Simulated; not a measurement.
# Screening in CaF2 (Fluorite)

Wanted: ε∞ of CaF2 (Fluorite) from perturbation theory, a sum over states and the RPA step of G0W0, with cost.

Method: linear response on PBE, plane waves, PAW.

## Step 1: Set-up

The structure is cubic, space group Fm-3m (No. 225). Conventional cell: a = 5.462 Å, b = 5.462 Å, c = 5.462 Å, α = 90.00°, β = 90.00°, γ = 90.00°. Nearest to Ca lie 8 F at 2.37 Å. Nearest to F lie 4 Ca at 2.37 Å. Farther neighbours and most contacts between anions are not listed.

The cell and positions come from the Crystallography Open Database and are kept as given unless a step says otherwise. The default PAW set here is soft_2. Its files were made with PBE.

## Step 2: Response to a homogeneous field

The response to a uniform field gives ε∞, a yardstick for the screening that GW builds on its mesh.

This step: dielectric response by perturbation theory, PBE, plane waves, PAW.

input.yaml reads:

```yaml
crystal:
  lattice:
    - [0.0, 2.731, 2.731]
    - [2.731, 0.0, 2.731]
    - [2.731, 2.731, 0.0]
  atoms:
    - { symbol: Ca, position: [0.0, 0.0, 0.0] }
    - { symbol: F, position: [0.25, 0.25, 0.25] }
    - { symbol: F, position: [0.75, 0.75, 0.75] }
kpoints:
  mp_grid: { grid: [6, 6, 6] }
hamiltonian:
  xc: pbe
scf:
  occupations: { method: fixed }
dielectric: {}
```

Started as:

```sh
$ dft run input.yaml --threads 3 --pin off --max-ram 92160MiB --backend cuda --events-out ev --progress --plain --runs-dir out --devices 1 --max-vram 13GiB  # rebuilt from the run's record
```

Numbers of over 12 decimals in the logs are rounded to 6 here.

The log of the run:

```text
GPUs: using 1 of 1 available (devices: 1).
Engine: dft, x86_64-unknown-linux-gnu
Pseudopotentials: kind: paw
Pseudopotential: Ca, paw, valence charge 10, recommended cutoff 420 eV (normal), Ca.paw
Pseudopotential: F, paw, valence charge 7, recommended cutoff 420 eV (normal), F.paw
Functional definition: PBE
  parameter kappa = 0.804
  parameter beta = 0.066725
  exchange = pbe_x(kappa = kappa, mu = beta*pi^2/3)
  correlation = pbe_c(beta = beta)
device memory: the entry about to start is reckoned to put 0.6 GiB on a device that reports 69.0 GiB free (of which the cap on the GPU budget leaves the run 13.0 GiB)
GPU FFT provider: cuFFT
GPU libraries: cuBLAS 13.8.2, cuFFT 12.4.0, cuSOLVER 12.3.4
Crystal: 3 atoms, lattice volume = 40.738 Å³
Basis set: ecut = 420 eV, 821 PW (Γ), exchange–correlation on 54×54×54 points (8 copies of the dense FFT grid, shifted against one another)
Bands: 16, of which v1, the nominal top of the filled ones, is band 12 counted from 1 (11 counted from 0)
Symmetry: 48 space group operations
k-points: 30 of 216 (irreducible under 8 space group operations, time reversal used)
Non-local potential: Ca, projectors of the file, l = 0: 3, l = 1: 2, l = 2: 2
Non-local potential: F, projectors of the file, l = 0: 2, l = 1: 2, l = 2: 1
PAW form: soft (Blöchl's): semilocal exchange-correlation on the pseudo side does not see the compensation charge
PAW one-centre angular grid: Ca, 110 points (default); XC on 64 Gauss nodes
PAW one-centre angular grid: F, 110 points (default); XC on 64 Gauss nodes
Initial density: superposition of atomic densities (neutral atoms: chi_scale 0, normalization atom), corrected by the library's trained network
Initial wavefunctions: pseudopotential atomic-orbital guess
GPU buffer pool allocated for 19683 grid points (all kernels)
GPU transforms: local potential and band sums: pruned to the plane-wave sphere, on 25×25×25
Functional: x = pbe(κ = 0.804, μ = 0.219515), c = pbe(β = 0.066725)
SCF iter   1: F=—  HF=-3439.803113 eV  |F-HF|=—  |Δ(HF+E_count)|=         —  Δρ=6.34e-4  dr2=6.83e-5  ethr=1.77e-3  ⟨swp⟩=4.2  Hψ=2435  notcnv=0  defer=29
preconditioner: auto → none  [insulator: Δε(μ)=7.306 eV  Ē_g=18.426 eV  n_scr=14 (ndim 8)  ℏωp=27.3 eV  f_vac=0.118  ε∞_Penn≈3.2]
SCF iter   2: F=—  HF=-3439.803426 eV  |F-HF|=—  |Δ(HF+E_count)|=   3.13e-4  Δρ=6.09e-4  dr2=1.04e-4  ethr=2.85e-7  ⟨swp⟩=2.0  Hψ=1143  notcnv=0  defer=57
SCF iter   3: F=—  HF=-3439.803452 eV  |F-HF|=—  |Δ(HF+E_count)|=   2.61e-5  Δρ=2.15e-4  dr2=9.92e-6  ethr=2.85e-7  ⟨swp⟩=2.0  Hψ=660  notcnv=0  defer=24
SCF iter   4: F=—  HF=-3439.803481 eV  |F-HF|=—  |Δ(HF+E_count)|=   2.87e-5  Δρ=9.14e-5  dr2=3.06e-6  ethr=4.13e-8  ⟨swp⟩=2.0  Hψ=839  notcnv=0  defer=17
SCF iter   5: F=—  HF=-3439.803463 eV  |F-HF|=—  |Δ(HF+E_count)|=   1.78e-5  Δρ=5.33e-5  dr2=1.04e-6  ethr=1.28e-8  ⟨swp⟩=2.0  Hψ=728  notcnv=0
SCF iter   6: F=—  HF=-3439.803463 eV  |F-HF|=—  |Δ(HF+E_count)|=   2.43e-7  Δρ=2.50e-5  dr2=2.39e-7  ethr=4.32e-9  ⟨swp⟩=2.1  Hψ=625  notcnv=0
SCF iter   7: F=—  HF=-3439.803463 eV  |F-HF|=—  |Δ(HF+E_count)|=   7.50e-8  Δρ=3.26e-6  dr2=4.20e-9  ethr=9.95e-10  ⟨swp⟩=2.0  Hψ=649  notcnv=0
SCF iter   8: F=-3439.803463 eV  HF=-3439.803463 eV  |F-HF|=4.73e-11  |Δ(HF+E_count)|=   1.62e-9  Δρ=4.04e-7  dr2=5.43e-11  ethr=1.00e-12  ⟨swp⟩=3.3  Hψ=2259  notcnv=0
SCF 1 converged in 8 iterations: F = -3439.803463 eV  dr2 = 5.43e-11
  greatest PAW one-centre occupation: 0.995 electrons in one spin orbital (limit 2), on the Ca atom at site 0 (counted from 0), in its partial waves of l = 0
the response reads at least the filled bands of the reference SCF and the lowest empty band at each k-point, and that SCF's band table does not vouch for those bands. The notice of the band table in this run's record says why
device memory: the entry about to start is reckoned to put 0.3 GiB on a device that reports 70.3 GiB free (of which the cap on the GPU budget leaves the run 13.0 GiB)
NSCF: frozen V_eff on 1 k-points
device memory: the entry about to start is reckoned to put 0.3 GiB on a device that reports 70.3 GiB free (of which the cap on the GPU budget leaves the run 13.0 GiB)
NSCF: frozen V_eff on 1 k-points
device memory: the entry about to start is reckoned to put 0.1 GiB on a device that reports 70.3 GiB free (of which the cap on the GPU budget leaves the run 13.0 GiB)
device memory: the entry about to start is reckoned to put 0.7 GiB on a device that reports 70.3 GiB free (of which the cap on the GPU budget leaves the run 13.0 GiB)
DFPT response loops at Γ: preconditioner auto → none (the input reference at scf.mixing.eps_inf says where Resta's filter doesn't serve); β = 0.50; Broyden in place of MSR1
SCF converged after 8 iterations
Free energy (F): -3439.803463 eV
Harris-Foulkes:  -3439.803463 eV  (|F-HF|=4.73e-11)
Internal energy: -3439.803463 eV  (E = F + TS)
E sigma→0 (E₀):  -3439.803463 eV
Fermi energy:    3.326489 eV
--- Per-component energies (eV) ---
  E_band       = -186.473025
  E_kinetic    = 694.017984
  E_local      = -1788.708063  (includes V_loc(G=0)·N_el)
  E_nonlocal   = 210.140410
  E_hartree    = 636.786518
  E_xc         = -299.059663
  E_vxc        = -378.627482  (∫ρ·V_xc dr)
  E_paw        = -1259.594395  (= ΣΔE_a)
  E_vpaw       = -196.872796  (= ΣTr[D̂ρ^β])
  E_aug_tail   = 0.004108  (compensation charges beyond the density's cutoff)
  E_ewald      = -1633.390363
  E_smearing   = -0.000000  (= −TS)
  E_closure    = -0.000000  (closes the sum)
  Σ components = -3439.803463   (vs F -3439.803463, Δ=0.00e0)
--- Band table (eV; the first three rows and the last of 30) ---
  k-point 0: bands = [... 8 lower, 1.2229, 3.0719, 3.0719, 3.0719, 10.6272, 12.4974, 12.4974, 14.5514]
  k-point 1: bands = [... 8 lower, 1.4387, 2.7734, 2.9487, 2.9487, 11.2999, 12.5526, 12.5526, 14.3143]
  k-point 2: bands = [... 8 lower, 1.8554, 2.2844, 2.6732, 2.6732, 12.5036, 12.6603, 12.6603, 14.1250]
  k-point 29: bands = [... 8 lower, 1.9753, 2.6160, 3.0226, 3.2649, 11.6802, 13.0260, 13.1744, 13.5996]
--- Dielectric response (ions clamped): 1 representative field direction + reference, on 30 of 216 k-points (Σ response iterations 7) ---
  k mesh reduced under 8 symmetry operations, with k and −k counted as one. Each operation leaves every solved perturbation unchanged. A smaller set is not considered because the run solves the response to a homogeneous field
  ε∞ (high-frequency dielectric tensor):
        2.281150    -0.000000    -0.000000
        0.000000     2.281150    -0.000000
        0.000000     0.000000     2.281150
  Born effective charges Z* (e; rows j = field, columns β = displacement):
    site 0:
         2.36996    0.00000   -0.00000
        -0.00000    2.36996   -0.00000
         0.00000    0.00000    2.36996
    site 1:
        -1.18498   -0.00000    0.00000
         0.00000   -1.18498    0.00000
         0.00000   -0.00000   -1.18498
    site 2:
        -1.18498   -0.00000    0.00000
         0.00000   -1.18498    0.00000
         0.00000   -0.00000   -1.18498
  Z* charge neutrality: 2.268e-6 e pre-enforcement
  k-mesh period / interband length: 23.2 Å / 0.85 Å = 27.38 at k = (0.0000, 0.0000, 0.0000), direct gap 7.555 eV — 14 or more, which is no proof of convergence
```

Elapsed: 5.9 s, on 1 × NVIDIA H100 80GB HBM3 (shared by 6 runs) with 3 threads of AMD EPYC 7R13 (Zen 3), shared host; peak memory 0.91 GiB; 5.8 s of CPU time.

Reading the cycles: dr2 is the Hartree energy of the density residual (eV), the measure of convergence; HF is the Harris–Foulkes estimate of the energy, which meets the free energy F at convergence.

One over ε∞ averages 0.44, above the quarter of exact exchange in PBE0, which should therefore fall short.

High-frequency dielectric tensor:

```
2.28 0.00 0.00
0.00 2.28 0.00
0.00 0.00 2.28
```

Born effective charge (e), principal values of the symmetric part by kind of site:

```csv
atom,atoms with these values,low,middle,high,mean
Ca1,1,2.37,2.37,2.37,2.37
F2,2,-1.18,-1.18,-1.18,-1.18
```

In full for F2:

```
-1.18  0.00  0.00
 0.00 -1.18  0.00
 0.00  0.00 -1.18
```

## Step 3: Independent-particle spectrum

The independent-particle spectrum shows where the oscillator strength lies, before excitons and local fields.

This step: independent-particle optics on PBE, plane waves, PAW.

input.yaml, the sections that differ from step 2:

```yaml
kpoints:
  mp_grid: { grid: [8, 8, 8] }
scf:
  occupations: { method: fixed }
  n_extra_bands: 27
output:
  optics: { e_range: [0, 25], de: 0.1, sigma: 0.2 }
# crystal, hamiltonian: as in step 2
# dielectric: removed
```

The log of the run:

```text
[...]
GPUs: using 1 of 1 available (devices: 1).
[...]
GPU FFT provider: cuFFT
GPU libraries: cuBLAS 13.8.2, cuFFT 12.4.0, cuSOLVER 12.3.4
Crystal: 3 atoms, lattice volume = 40.738 Å³
Basis set: ecut = 420 eV, 821 PW (Γ)
Bands: 39, of which v1, the nominal top of the filled ones, is band 12 counted from 1 (11 counted from 0)
[... 1 set-up line as in the run before ...]
[...]
k-points: 29 of 512
[...]
GPU buffer pool allocated for 19683 grid points (all kernels)
[...]
SCF iter   1: F=—  HF=-3439.803446 eV  |F-HF|=—  |Δ(HF+E_count)|=         —  Δρ=4.59e-4  dr2=1.12e-5  ethr=1.77e-3  ⟨swp⟩=4.3  Hψ=4625  notcnv=0  defer=619
[...]
SCF iter   7: F=-3439.803766 eV  HF=-3439.803766 eV  |F-HF|=1.82e-12  |Δ(HF+E_count)|=  2.50e-11  Δρ=1.44e-7  dr2=4.15e-12  ethr=1.00e-12  ⟨swp⟩=9.7  Hψ=7377  notcnv=0
SCF 1 converged in 7 iterations: F = -3439.803766 eV  dr2 = 4.15e-12
[...]
Optics k sum: 0 of 29 k-points
Optics k sum: 2 of 29 k-points
[...]
Optics k sum: 29 of 29 k-points
[...]
SCF converged after 7 iterations
Free energy (F): -3439.803766 eV
[...]
Internal energy: -3439.803766 eV  (E = F + TS)
E sigma→0 (E₀):  -3439.803766 eV
Fermi energy:    3.326299 eV
[...]
--- Band table (eV; the first three rows and the last of 29) ---
  k-point 0: bands = [... 8 lower, 1.2228, 3.0717, 3.0717, 3.0717, 10.6274, 12.4977, 12.4977, 14.5524, ... 23 higher]
  k-point 1: bands = [... 8 lower, 1.3499, 2.8911, 2.9999, 2.9999, 11.0265, 12.5301, 12.5301, 14.4039, ... 23 higher]
  k-point 2: bands = [... 8 lower, 1.6497, 2.5138, 2.8181, 2.8181, 11.9289, 12.6073, 12.6073, 14.1686, ... 23 higher]
  k-point 28: bands = [... 8 lower, 2.2863, 2.2863, 3.0491, 3.2362, 11.7758, 13.0749, 13.2631, 13.2631, ... 23 higher]
```

Elapsed: 6.2 s, on 1 × NVIDIA H100 80GB HBM3 (shared by 6 runs) with 3 threads; peak memory 1.1 GiB.

Numbers from this step:

| Quantity | Value |
| --- | --- |
| ε∞ without local fields (xx, yy, zz) | 2.371, 2.371, 2.371 |
| electrons in the f-sum (xx, yy, zz) | 13.75, 13.75, 13.75 |
| bands in the explicit sum (the static value is completed to all bands) | 39 |

The sum gives ε∞ = 2.37 without local fields.

The ε₂, xx=yy=zz has structure finer than the step of the table below, so its rows give means over 1 eV, whole bins alone (the curve runs from 0 to 25 eV). Peaks (eV: height): 10.2: 5.06, 22.5: 2.33.

Independent particles, no local fields, Gaussian width 0.2 eV. ε₂, xx=yy=zz against photon energy; means over each step:

```csv
photon energy (eV),"ε₂, xx=yy=zz"
6,0
7,0.00572
8,0.337
9,0.765
10,4.17
11,3.85
12,2.34
13,0.753
14,0.245
15,0.480
16,0.621
17,0.644
18,0.599
19,0.611
20,0.583
21,0.668
22,1.42
23,1.42
24,0.654
```

The loss function, xx=yy=zz has structure finer than the step of the table below, so its rows give means over 1 eV, whole bins alone (the curve runs from 0 to 25 eV). Peaks (eV: height): 13.3: 1.96, 23.0: 0.588.

Independent particles, no local fields, Gaussian width 0.2 eV. Table of loss function, xx=yy=zz by photon energy; means over each step:

photon energy (eV), loss function, xx=yy=zz and a bar:
```
        6       0.00 
        7       0.00 
        8       0.03 #
        9       0.04 #
       10       0.11 ###
       11       0.27 ######
       12       0.42 ##########
       13       1.31 ##############################
       14       0.41 #########
       15       0.24 #####
       16       0.28 ######
       17       0.27 ######
       18       0.26 ######
       19       0.22 #####
       20       0.19 ####
       21       0.17 ####
       22       0.17 ####
       23       0.48 ###########
       24       0.24 #####
```

## Step 4: RPA screening from the G0W0 run

Now the one-shot GW correction: screening in the RPA, then the self-energy of the levels asked for.

This step: G0W0 on PBE, plane waves, PAW.

input.yaml, the sections that differ from step 3:

```yaml
kpoints:
  mp_grid: { grid: [6, 6, 6] }
scf:
  occupations: { method: fixed }
gw:
  n_empty_bands: 261
  ecut_chi: 200.0
  qp_bands: [v2, c2]
  qp_kpoints: band_edges
  screening: { model: contour_deformation }
# crystal, hamiltonian: as in step 3
# output: removed
```

The log of the run:

```text
GPUs: using 1 of 1 available (devices: 1).
[...]
GPU FFT provider: cuFFT
GPU libraries: cuBLAS 13.8.2, cuFFT 12.4.0, cuSOLVER 12.3.4
Crystal: 3 atoms, lattice volume = 40.738 Å³
Basis set: ecut = 420 eV, 821 PW (Γ)
Bands: 16, of which v1, the nominal top of the filled ones, is band 12 counted from 1 (11 counted from 0)
[... 1 set-up line as in the run before ...]
[...]
k-points: 16 of 216
[...]
1    14     12.5530    -8.1272    -4.7469   -15.7743  0.8518    15.5259    15.4532  root
[...]
15    11      3.0223   -31.4522     5.3853   -23.7771  0.7900     0.6759     0.7325  root
    15    12      3.2647   -31.9754     5.4430   -24.2495  0.7904     0.9269     0.9817  root
    15    13     11.6804    -8.1849    -3.9154   -14.2938  0.8586    13.9075    13.8739  root
    15    14     13.0270    -9.2803    -4.7361   -17.0070  0.8522    16.0908    16.0176  root
[key lines of the parts left out:]
SCF converged after 7 iterations
Free energy (F): -3439.803808 eV
Fermi energy:    3.326241 eV
```

It took 12 s on 1 × NVIDIA H100 80GB HBM3 (shared by 6 runs) with 3 threads; peak memory 1.3 GiB; 14 s of CPU time.

Numbers from this step:

```yaml
bands_summed: 273
rpa_eps_infinity_on_this_mesh_eigenvalues: 2.189, 2.189, 2.189
plane_waves_in_the_screening_matrix: 259
g0w0_gap_on_the_mesh: 10.52 eV
k_of_the_valence_top: 0, -0.5, -0.5
k_of_the_conduction_bottom: 0, 0, 0
starting_gap_on_the_mesh: 7.301 eV
least_direct_g0w0_gap_on_the_computed_points: 10.81 eV
```

The gap on the mesh goes from 7.30 eV to 10.52 eV, a correction of +3.22 eV. Between the two edge states, bare exchange in place of the xc potential would open the gap by 12.00 eV, and correlation takes back 8.78 eV.

Mean over the mesh in bins of 0.25 1/Å. Static inverse dielectric function, diagonal against length of q+G:

```csv
length of q+G (Å⁻¹),"static inverse dielectric function, diagonal"
0.33,0.469
0.49,0.483
0.77,0.516
0.99,0.549
1.24,0.589
1.49,0.630
1.73,0.669
1.99,0.710
2.25,0.747
2.51,0.780
2.76,0.808
3.01,0.832
3.26,0.853
3.51,0.872
3.76,0.887
4.00,0.900
4.25,0.911
4.50,0.921
4.75,0.930
4.99,0.938
5.25,0.945
5.50,0.952
5.75,0.958
6.01,0.964
6.26,0.969
6.50,0.973
6.75,0.977
7.01,0.980
7.20,0.983
```

## Step 5: The values together

Times are wall times on 1 × NVIDIA H100 80GB HBM3 (shared by 6 runs) with 3 threads of AMD EPYC 7R13 (Zen 3), shared host, good to a factor of about two.

```csv
method,mesh,"ε∞, low",middle,high,mean,time
perturbation theory (local fields and xc kernel),6×6×6,2.28,2.28,2.28,2.28,5.9 s
sum over states (no local fields),8×8×8,2.37,2.37,2.37,2.37,6.2 s
"RPA with local fields, on the GW mesh",6×6×6,2.19,2.19,2.19,2.19,12 s
```

## Step 6: Summary of results

```json
{
  "perturbation theory (local fields and xc kernel)": "2.28, 2.28, 2.28",
  "sum over states (no local fields)": "2.37, 2.37, 2.37",
  "RPA with local fields, on the GW mesh": "2.19, 2.19, 2.19"
}
```

Mean Born effective charge: Ca1 2.37, F2 -1.18 e. Distinct peaks of the ε₂, xx=yy=zz stand at 10.2 and 22.5 eV; the one at 10.2 eV is strongest. The most distinct maxima of the loss function, xx=yy=zz lie at 13.3 and 23.0 eV, the highest at 13.3 eV. The sum without local fields gives 2.37 in the mean against 2.28 by perturbation theory; local fields lower ε∞ and the xc kernel gives part of it back, though the sum also carries the error of its own mesh. The RPA values on the 6×6×6 mesh average 0.96 times those of perturbation theory (means 2.19 and 2.28). Without the xc kernel RPA should lie a little lower, as the mean does. PBE usually puts the gap too low, which tends to raise ε∞. Ions are clamped, so the lattice part of the static constant is not in these numbers.

[Paths, hosts, dates, memory and timing lines, banners, echoed tables and standing remarks are left out of the program output.]

[Logs are printed without paths, hosts, clocks, repeated set-up lines and the standing remarks that a program may print on its own settings, such as how far it seeks lower states.]

[Runs of the session that timed out or met a known fault of the program may be left out.]

[Cells called generated may have been cut or substituted from an entry of the Crystallography Open Database or the Materials Project.]

[Hosts, paths, dates, database ids (printed as entryN), source tags and the programs' standing remarks are cut or masked in the printed files.]
